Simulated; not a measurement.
**The false plateau in GW convergence: B2O3 (Cmc2_1)**

Aim: vary empty bands and screening cutoff apart and together in G0W0 on B2O3 (Cmc2_1).

Program: an electronic-structure code. Level of theory: G0W0 on LDA, plane waves, PAW; PAW set soft_1. Results are calculated unless marked as measured.

### 1. The starting structure

The structure is orthorhombic, space group Cmc2_1 (No. 36). Conventional cell: a = 7.817 Å, b = 4.618 Å, c = 4.133 Å, α = 90.00°, β = 90.00°, γ = 90.00°. Nearest to B lie 4 O at 1.38 to 1.51 Å. O has 2 B at 1.38 Å nearest. Nearest to O lie 3 B at 1.50 to 1.51 Å. Farther neighbours and most contacts between anions are not listed.

The cell and positions are those that the Materials Project relaxed with its own functionals (PBE, PBE+U or r2SCAN), kept fixed.

### 2. 59 empty bands, screening to 50 eV

G0W0 replaces the xc potential by the self-energy, built once from these orbitals. Only a window of levels is corrected, while the sums run over the empty bands that the input names. This step takes PAW set soft_1 files.

File input.yaml:

```yaml
crystal:
  lattice:
    - [3.9086529575, -2.3092248122, 0.0]
    - [3.9086529575, 2.3092248122, 0.0]
    - [0.0, 0.0, 4.1334285]
  atoms:
    - { symbol: B, position: [0.32444873, 0.00555993, 0.43220547] }
    - { symbol: B, position: [0.67555127, 0.99444007, 0.93220547] }
    - { symbol: B, position: [0.00555993, 0.32444873, 0.93220547] }
    - { symbol: B, position: [0.99444007, 0.67555127, 0.43220547] }
    - { symbol: O, position: [0.24511893, 0.75488107, 0.49981437] }
    - { symbol: O, position: [0.75488107, 0.24511893, 0.99981437] }
    - { symbol: O, position: [0.66052302, 0.92112219, 0.58158635] }
    - { symbol: O, position: [0.33947698, 0.07887781, 0.08158635] }
    - { symbol: O, position: [0.92112219, 0.66052302, 0.08158635] }
    - { symbol: O, position: [0.07887781, 0.33947698, 0.58158635] }
kpoints:
  mp_grid: { grid: [6, 6, 6] }
hamiltonian:
  xc: lda
  pseudopotentials: { kind: paw, paw: { folder: soft_1 }, xc_functional: pbe }
scf:
  occupations: { method: fixed }
gw:
  n_empty_bands: 59
  ecut_chi: 50
  qp_bands: [v3, c3]
  qp_kpoints: band_edges
  screening: { model: contour_deformation }
```

Launch:

```console
$ dft run input.yaml --threads 2 --pin off --max-ram 92160MiB --backend cuda --events-out ev --progress --plain --runs-dir out --devices 1 --max-vram 13GiB
```

Numbers of over 12 decimals in the logs are rounded to 6 here.

What it wrote:

```text
GPUs: using 1 of 1 available (devices: 1).
Engine: dft, x86_64-unknown-linux-gnu
Pseudopotentials: kind: paw
Pseudopotential: B, paw, valence charge 3, recommended cutoff 420 eV (normal), soft_1/B.paw
Pseudopotential: O, paw, valence charge 6, recommended cutoff 420 eV (normal), soft_1/O.paw
Functional definition: SPW92
  exchange = slater_x
  correlation = pw_c
device memory: the entry about to start is reckoned to put 1.9 GiB on a device that reports 41.6 GiB free (of which the cap on the GPU budget leaves the run 13.0 GiB)
GPU FFT provider: cuFFT
GPU libraries: cuBLAS 13.8.2, cuFFT 12.4.0, cuSOLVER 12.3.4
Crystal: 10 atoms, lattice volume = 74.616 Å³
Basis set: ecut = 420 eV, 1459 PW (Γ)
Bands: 34, of which v1, the nominal top of the filled ones, is band 24 counted from 1 (23 counted from 0)
Symmetry: 4 space group operations
Space group: Cmc21 (ITA 36), of the structure as read, at distance tolerance 4.2e-5 Å
k-points: 52 of 216 (time reversal used)
Non-local potential: B, projectors of the file, l = 0: 2, l = 1: 2, l = 2: 1
Non-local potential: O, projectors of the file, l = 0: 2, l = 1: 2, l = 2: 1
PAW form: soft (Blöchl's): semilocal exchange-correlation on the pseudo side does not see the compensation charge
PAW frozen core: B, regenerated for the run's functional, and the local potential with it (the file was generated under x = pbe(κ = 0.804, μ = 0.219515), c = pbe(β = 0.066725))
PAW frozen core: O, regenerated for the run's functional, and the local potential with it (the file was generated under x = pbe(κ = 0.804, μ = 0.219515), c = pbe(β = 0.066725))
PAW one-centre angular grid: B, 110 points (default); XC on 64 Gauss nodes
PAW one-centre angular grid: O, 110 points (default); XC on 64 Gauss nodes
Initial density: superposition of atomic densities (chi_scale 0.1, normalization cell, long waves kept (reshape's long-wave potential 0.03 eV rms))
Initial wavefunctions: pseudopotential atomic-orbital guess
GPU buffer pool allocated for 30720 grid points (all kernels)
GPU transforms: local potential and band sums: pruned to the plane-wave sphere, on 32×32×27
Functional: x = slater, c = lda
SCF iter   1: F=—  HF=-3943.493559 eV  |F-HF|=—  |Δ(HF+E_count)|=         —  Δρ=1.30e-1  dr2=9.48e0  ethr=3.10e-3  ⟨swp⟩=5.1  Hψ=6712  notcnv=0  defer=376
preconditioner: auto → Resta (q_TF=auto, 2.535 Å⁻¹)  ε∞=3.2  [insulator: Δε(μ)=9.662 eV  Ē_g=20.026 eV  n_scr=20 (ndim 8)  ℏωp=29.8 eV  f_vac=0.007  ε∞_Penn≈3.2]
SCF iter   2: F=—  HF=-3940.848971 eV  |F-HF|=—  |Δ(HF+E_count)|=    2.64e0  Δρ=4.76e-2  dr2=9.08e-1  ethr=3.10e-3  ⟨swp⟩=2.3  Hψ=3819  notcnv=0  defer=376
SCF iter   3: F=—  HF=-3940.616231 eV  |F-HF|=—  |Δ(HF+E_count)|=   2.33e-1  Δρ=2.04e-2  dr2=2.00e-1  ethr=1.89e-3  ⟨swp⟩=2.0  Hψ=2286  notcnv=0  defer=410
SCF iter   4: F=—  HF=-3940.559469 eV  |F-HF|=—  |Δ(HF+E_count)|=   5.68e-2  Δρ=2.81e-3  dr2=3.02e-3  ethr=4.18e-4  ⟨swp⟩=2.7  Hψ=2869  notcnv=0  defer=413
SCF iter   5: F=—  HF=-3940.559813 eV  |F-HF|=—  |Δ(HF+E_count)|=   3.44e-4  Δρ=1.23e-3  dr2=5.95e-4  ethr=6.29e-6  ⟨swp⟩=2.2  Hψ=3119  notcnv=0  defer=416
SCF iter   6: F=—  HF=-3940.559856 eV  |F-HF|=—  |Δ(HF+E_count)|=   4.29e-5  Δρ=1.77e-4  dr2=2.06e-5  ethr=1.24e-6  ⟨swp⟩=2.1  Hψ=2573  notcnv=0  defer=414
SCF iter   7: F=—  HF=-3940.559864 eV  |F-HF|=—  |Δ(HF+E_count)|=   7.90e-6  Δρ=2.88e-5  dr2=6.65e-7  ethr=4.29e-8  ⟨swp⟩=2.5  Hψ=2845  notcnv=0  defer=258
SCF iter   8: F=-3940.559864 eV  HF=-3940.559864 eV  |F-HF|=1.70e-9  |Δ(HF+E_count)|=   3.36e-7  Δρ=5.52e-6  dr2=2.04e-8  ethr=2.08e-10  ⟨swp⟩=10.6  Hψ=7135  notcnv=0
SCF 1 converged in 8 iterations: F = -3940.559864 eV  dr2 = 2.04e-8
[...]
device memory: the entry about to start is reckoned to put 2.0 GiB (of the 2.2 GiB reckoned in all, the device holds 0.2 GiB already) on a device that reports 37.1 GiB free (of which the cap on the GPU budget leaves the run 12.8 GiB)
NSCF: frozen V_eff on 52 k-points, pencils in batches of 32, up to order 136
[...]
device memory: the entry about to start is reckoned to put 1.5 GiB on a device that reports 31.9 GiB free (of which the cap on the GPU budget leaves the run 13.0 GiB)
NSCF: frozen V_eff on 52 k-points
G₀W₀ screening: q 1/52
[... further progress lines ...]
device memory: the entry about to start is reckoned to put 0.4 GiB on a device that reports 40.9 GiB free (of which the cap on the GPU budget leaves the run 13.0 GiB)
NSCF: frozen V_eff on 1 k-points
device memory: the entry about to start is reckoned to put 0.4 GiB on a device that reports 40.9 GiB free (of which the cap on the GPU budget leaves the run 13.0 GiB)
NSCF: frozen V_eff on 1 k-points
SCF converged after 8 iterations
Free energy (F): -3940.559864 eV
Harris-Foulkes:  -3940.559864 eV  (|F-HF|=1.70e-9)
Internal energy: -3940.559864 eV  (E = F + TS)
E sigma→0 (E₀):  -3940.559864 eV
Fermi energy:    5.576139 eV
--- Per-component energies (eV) ---
  E_band       = -121.886817
  E_kinetic    = 1219.435573
  E_local      = -2405.197335  (includes V_loc(G=0)·N_el)
  E_nonlocal   = 363.162775
  E_hartree    = 841.541277
  E_xc         = -550.738677
  E_vxc        = -694.503096  (∫ρ·V_xc dr)
  E_paw        = -1206.389635  (= ΣΔE_a)
  E_vpaw       = -287.873285  (= ΣTr[D̂ρ^β])
  E_aug_tail   = 0.005058  (compensation charges beyond the density's cutoff)
  E_ewald      = -2203.143767
  E_core_change = 0.764866  (= ΣΔE_core)
  E_smearing   = -0.000000  (= −TS)
  E_closure    = -0.000000  (closes the sum)
  Σ components = -3940.559864   (vs F -3940.559864, Δ=0.00e0)
--- Band table (eV; the first three rows and the last of 52) ---
  k-point 0: bands = [... 20 lower, 4.1366, 4.9244, 5.2559, 5.2843, 13.9641, 14.5255, 15.0457, 15.8887, ... 6 higher]
  k-point 1: bands = [... 20 lower, 4.4982, 4.5963, 5.2742, 5.3707, 14.4204, 14.7654, 15.2256, 15.7335, ... 6 higher]
  k-point 2: bands = [... 20 lower, 4.5565, 4.8273, 5.3336, 5.5375, 14.8512, 14.8831, 15.3682, 15.4247, ... 6 higher]
  k-point 51: bands = [... 20 lower, 4.2808, 4.2808, 5.0317, 5.0317, 14.7992, 14.7992, 15.0182, 15.0182, ... 6 higher]
--- G₀W₀: contour deformation, 5 samples at zero and on the imaginary axis and 2 off it, 216 q-points, 59 empty bands' worth ---
  eigenvalues of the whole cell's RPA ε∞ on this k-mesh (on a slab, of 1 + 4πα/V) = 2.9078, 2.9571, 3.0535; static W/v taken at q = 0 is 0.336419
  bands read: the sum over 83 bands ends inside a degenerate multiplet in 13 slots, whose members it reads at an even weight; the widest, k=3: bands 83 to 84 (counted from 1) at 1/2 each
  gw.qp_kpoints: band_edges: 52 of 52 stored k-points solved, in 1 pass; an edge of the gap read off the rows below is read off those points alone
    ik  band        ε_KS         Σx   Σc(E_QP)       V_xc       Z   E_QP_lin       E_QP  E_QP is
     0    22      4.9244   -26.8572     4.6420   -21.2620  0.8280     3.9655     3.9713  root
     0    23      5.2559   -26.9106     4.8406   -20.9571  0.8250     4.1347     4.1430  root
     0    24      5.2843   -26.9715     4.6468   -21.3423  0.8257     4.2957     4.3020  root
     0    25     13.9641    -8.5874    -3.9551   -14.2730  0.8692    15.7086    15.6946  root
     0    26     14.5255    -7.4730    -4.1663   -14.1705  0.8613    17.0895    17.0567  root
     0    27     15.0457    -7.0227    -4.2317   -13.6961  0.8633    17.5181    17.4874  root
     1    22      4.5963   -26.0074     4.6048   -20.3370  0.8251     3.5230     3.5308  root
     1    23      5.2742   -26.9725     4.6764   -21.2903  0.8253     4.2617     4.2684  root
     1    24      5.3707   -27.1921     4.8747   -21.2165  0.8252     4.2616     4.2697  root
     1    25     14.4204    -8.8079    -3.9338   -14.5490  0.8674    16.2432    16.2276  root
     1    26     14.7654    -7.5401    -4.2007   -14.2680  0.8609    17.3258    17.2926  root
     1    27     15.2256    -7.5678    -4.3507   -14.4430  0.8596    17.7846    17.7501  root
     2    22      4.8273   -26.9500     4.7287   -21.2328  0.8264     3.8324     3.8388  root
     2    23      5.3336   -27.1559     4.7913   -21.3008  0.8249     4.2623     4.2698  root
[...]
51    23      5.0317   -26.7264     4.7726   -20.8554  0.8233     3.9250     3.9333  root
    51    24      5.0317   -26.7264     4.7726   -20.8554  0.8233     3.9250     3.9333  root
    51    25     14.7992    -8.7629    -4.3097   -15.7171  0.8586    17.4804    17.4437  root
    51    26     14.7992    -8.7629    -4.3097   -15.7171  0.8586    17.4804    17.4437  root
    51    27     15.0182    -9.2997    -4.2981   -16.1318  0.8566    17.5865    17.5522  root
```

It took 98 s on 1 × NVIDIA H100 80GB HBM3 (shared by 6 runs) with 2 threads of AMD EPYC 7R13 (Zen 3), shared host; peak memory 1.2 GiB; 2.7 min of CPU time.

In the SCF lines HF is the Harris–Foulkes energy and dr2 the Hartree energy of the density residual, in eV; the loop may stop once dr2 is under the threshold and the program's other checks hold. Hψ counts applications of the Hamiltonian.

Numbers from this step:

```yaml
bands_summed: 83
rpa_eps_infinity_on_this_mesh_eigenvalues: 2.908, 2.957, 3.054
plane_waves_in_the_screening_matrix: 71
q_points_in_the_mesh: 216
g0w0_gap_on_the_mesh: 11.14 eV
k_of_the_valence_top: 0.1667, -0.1667, 0.3333
k_of_the_conduction_bottom: 0, 0, 0
starting_gap_on_the_mesh: 8.388 eV
z_at_the_valence_top: 0.8257
z_at_the_conduction_bottom: 0.8692
least_direct_g0w0_gap_on_the_computed_points: 11.39 eV
```

The gap on the mesh goes from 8.39 eV to 11.14 eV, a correction of +2.75 eV. Between the two edge states, bare exchange in place of the xc potential would open the gap by 11.53 eV, and correlation takes back 8.78 eV.

### 3. 311 empty bands, screening to 50 eV

Edit input.yaml of step 2 so:

```diff
@@ -24,3 +24,3 @@
 gw:
-  n_empty_bands: 59
+  n_empty_bands: 311
   ecut_chi: 50
```

What it wrote:

```text
GPUs: using 1 of 1 available (devices: 1).
[...]
GPU FFT provider: cuFFT
GPU libraries: cuBLAS 13.8.2, cuFFT 12.4.0, cuSOLVER 12.3.4
Crystal: 10 atoms, lattice volume = 74.616 Å³
Basis set: ecut = 420 eV, 1459 PW (Γ)
Bands: 34, of which v1, the nominal top of the filled ones, is band 24 counted from 1 (23 counted from 0)
Symmetry: 4 space group operations
[...]
k-points: 52 of 216 (time reversal used)
[...]
1    23      5.2742   -26.9725     4.4231   -21.2903  0.8248     4.0046     4.0151  root
[...]
51    24      5.0317   -26.7264     4.5297   -20.8554  0.8228     3.6779     3.6903  root
    51    25     14.7992    -8.7629    -4.8383   -15.7171  0.8562    16.9376    16.9151  root
    51    26     14.7992    -8.7629    -4.8383   -15.7171  0.8562    16.9376    16.9151  root
    51    27     15.0182    -9.2997    -4.8139   -16.1318  0.8543    17.0573    17.0364  root
[key lines of the parts left out:]
SCF converged after 8 iterations
Free energy (F): -3940.559864 eV
Fermi energy:    5.576139 eV
```

Wall time 2.6 min (1 × NVIDIA H100 80GB HBM3 (shared by 6 runs) with 2 threads); peak memory 1.9 GiB.

This step gave:

```yaml
bands_summed: 335
rpa_eps_infinity_on_this_mesh_eigenvalues: 2.919, 2.967, 3.065
plane_waves_in_the_screening_matrix: 71
g0w0_gap_on_the_mesh: 10.95 eV
k_of_the_valence_top: 0.1667, -0.1667, 0.3333
k_of_the_conduction_bottom: 0, 0, 0
starting_gap_on_the_mesh: 8.388 eV
least_direct_g0w0_gap_on_the_computed_points: 11.20 eV
```

Against the run with 6×6×6 mesh, 59 empty bands, screening to 50 eV, PAW set soft_1 files, the gap moves by −0.19 eV.

### 4. 169 empty bands, screening to 100 eV

Another rung: the empty bands reach about as high as the screening cutoff, so the two stay in balance.

Edit input.yaml of step 3 so:

```diff
@@ -24,4 +24,4 @@
 gw:
-  n_empty_bands: 311
-  ecut_chi: 50
+  n_empty_bands: 169
+  ecut_chi: 100
   qp_bands: [v3, c3]
```

What it wrote:

```text
GPUs: using 1 of 1 available (devices: 1).
[...]
GPU FFT provider: cuFFT
GPU libraries: cuBLAS 13.8.2, cuFFT 12.4.0, cuSOLVER 12.3.4
Crystal: 10 atoms, lattice volume = 74.616 Å³
Basis set: ecut = 420 eV, 1459 PW (Γ)
Bands: 34, of which v1, the nominal top of the filled ones, is band 24 counted from 1 (23 counted from 0)
Symmetry: 4 space group operations
[...]
k-points: 52 of 216 (time reversal used)
[...]
1    23      5.2742   -26.9725     4.5085   -21.2903  0.8150     4.0916     4.1005  root
[...]
51    24      5.0317   -26.7264     4.6250   -20.8554  0.8135     3.7752     3.7857  root
    51    25     14.7992    -8.7629    -4.7940   -15.7171  0.8516    16.9829    16.9594  root
    51    26     14.7992    -8.7629    -4.7940   -15.7171  0.8516    16.9829    16.9594  root
    51    27     15.0182    -9.2997    -4.7465   -16.1318  0.8493    17.1262    17.1038  root
[key lines of the parts left out:]
SCF converged after 8 iterations
Free energy (F): -3940.559864 eV
Fermi energy:    5.576139 eV
```

The job ended after 2.6 min (1 × NVIDIA H100 80GB HBM3 (shared by 6 runs) with 2 threads; peak memory 1.6 GiB; 4.3 min of CPU time).

The G0W0 gap on the mesh is 11.053 eV.

### 5. 880 empty bands, screening to 100 eV

Edit input.yaml of step 4 so:

```diff
@@ -24,3 +24,3 @@
 gw:
-  n_empty_bands: 169
+  n_empty_bands: 880
   ecut_chi: 100
```

What it wrote:

```text
GPUs: using 1 of 1 available (devices: 1).
[...]
GPU FFT provider: cuFFT
GPU libraries: cuBLAS 13.8.2, cuFFT 12.4.0, cuSOLVER 12.3.4
Crystal: 10 atoms, lattice volume = 74.616 Å³
Basis set: ecut = 420 eV, 1459 PW (Γ)
Bands: 34, of which v1, the nominal top of the filled ones, is band 24 counted from 1 (23 counted from 0)
Symmetry: 4 space group operations
[...]
k-points: 52 of 216 (time reversal used)
[...]
1    23      5.2742   -26.9725     4.3260   -21.2903  0.8146     3.9059     3.9180  root
[...]
51    24      5.0317   -26.7264     4.4471   -20.8554  0.8131     3.5939     3.6078  root
    51    25     14.7992    -8.7629    -5.0296   -15.7171  0.8508    16.7422    16.7238  root
    51    26     14.7992    -8.7629    -5.0296   -15.7171  0.8508    16.7422    16.7238  root
    51    27     15.0182    -9.2997    -4.9825   -16.1318  0.8485    16.8852    16.8678  root
[key lines of the parts left out:]
SCF converged after 8 iterations
Free energy (F): -3940.559864 eV
Fermi energy:    5.576139 eV
```

The job ended after 9.1 min (1 × NVIDIA H100 80GB HBM3 (shared by 6 runs) with 2 threads; peak memory 4.5 GiB).

The G0W0 gap on the mesh is 11.051 eV.

### 6. 59 empty bands, screening to 150 eV

Edit input.yaml of step 5 so:

```diff
@@ -24,4 +24,4 @@
 gw:
-  n_empty_bands: 880
-  ecut_chi: 100
+  n_empty_bands: 59
+  ecut_chi: 150
   qp_bands: [v3, c3]
```

What it wrote:

```text
GPUs: using 1 of 1 available (devices: 1).
[...]
GPU FFT provider: cuFFT
GPU libraries: cuBLAS 13.8.2, cuFFT 12.4.0, cuSOLVER 12.3.4
Crystal: 10 atoms, lattice volume = 74.616 Å³
Basis set: ecut = 420 eV, 1459 PW (Γ)
Bands: 34, of which v1, the nominal top of the filled ones, is band 24 counted from 1 (23 counted from 0)
Symmetry: 4 space group operations
[...]
k-points: 52 of 216 (time reversal used)
[...]
1    23      5.2742   -26.9725     4.8649   -21.2903  0.8138     4.4526     4.4569  root
[...]
51    24      5.0317   -26.7264     4.9840   -20.8554  0.8121     4.1394     4.1447  root
    51    25     14.7992    -8.7629    -4.2392   -15.7171  0.8537    17.5527    17.5142  root
    51    26     14.7992    -8.7629    -4.2392   -15.7171  0.8537    17.5527    17.5142  root
    51    27     15.0182    -9.2997    -4.1955   -16.1318  0.8511    17.6918    17.6548  root
[key lines of the parts left out:]
SCF converged after 8 iterations
Free energy (F): -3940.559864 eV
Fermi energy:    5.576139 eV
```

It took 60 s on 1 × NVIDIA H100 80GB HBM3 (shared by 6 runs) with 2 threads; peak memory 1.8 GiB; 92 s of CPU time.

The G0W0 gap on the mesh is 11.124 eV.

(Part 1 of 2 ends here.)

[Paths, hosts, dates, memory and timing lines, banners, echoed tables and standing remarks are left out of the program output.]

[Logs are printed without paths, hosts, clocks, repeated set-up lines and the standing remarks that a program may print on its own settings, such as how far it seeks lower states.]

[Runs of the session that timed out or met a known fault of the program may be left out.]

[Cells called generated may have been cut or substituted from an entry of the Crystallography Open Database or the Materials Project.]

[Hosts, paths, dates, database ids (printed as entryN), source tags and the programs' standing remarks are cut or masked in the printed files.]
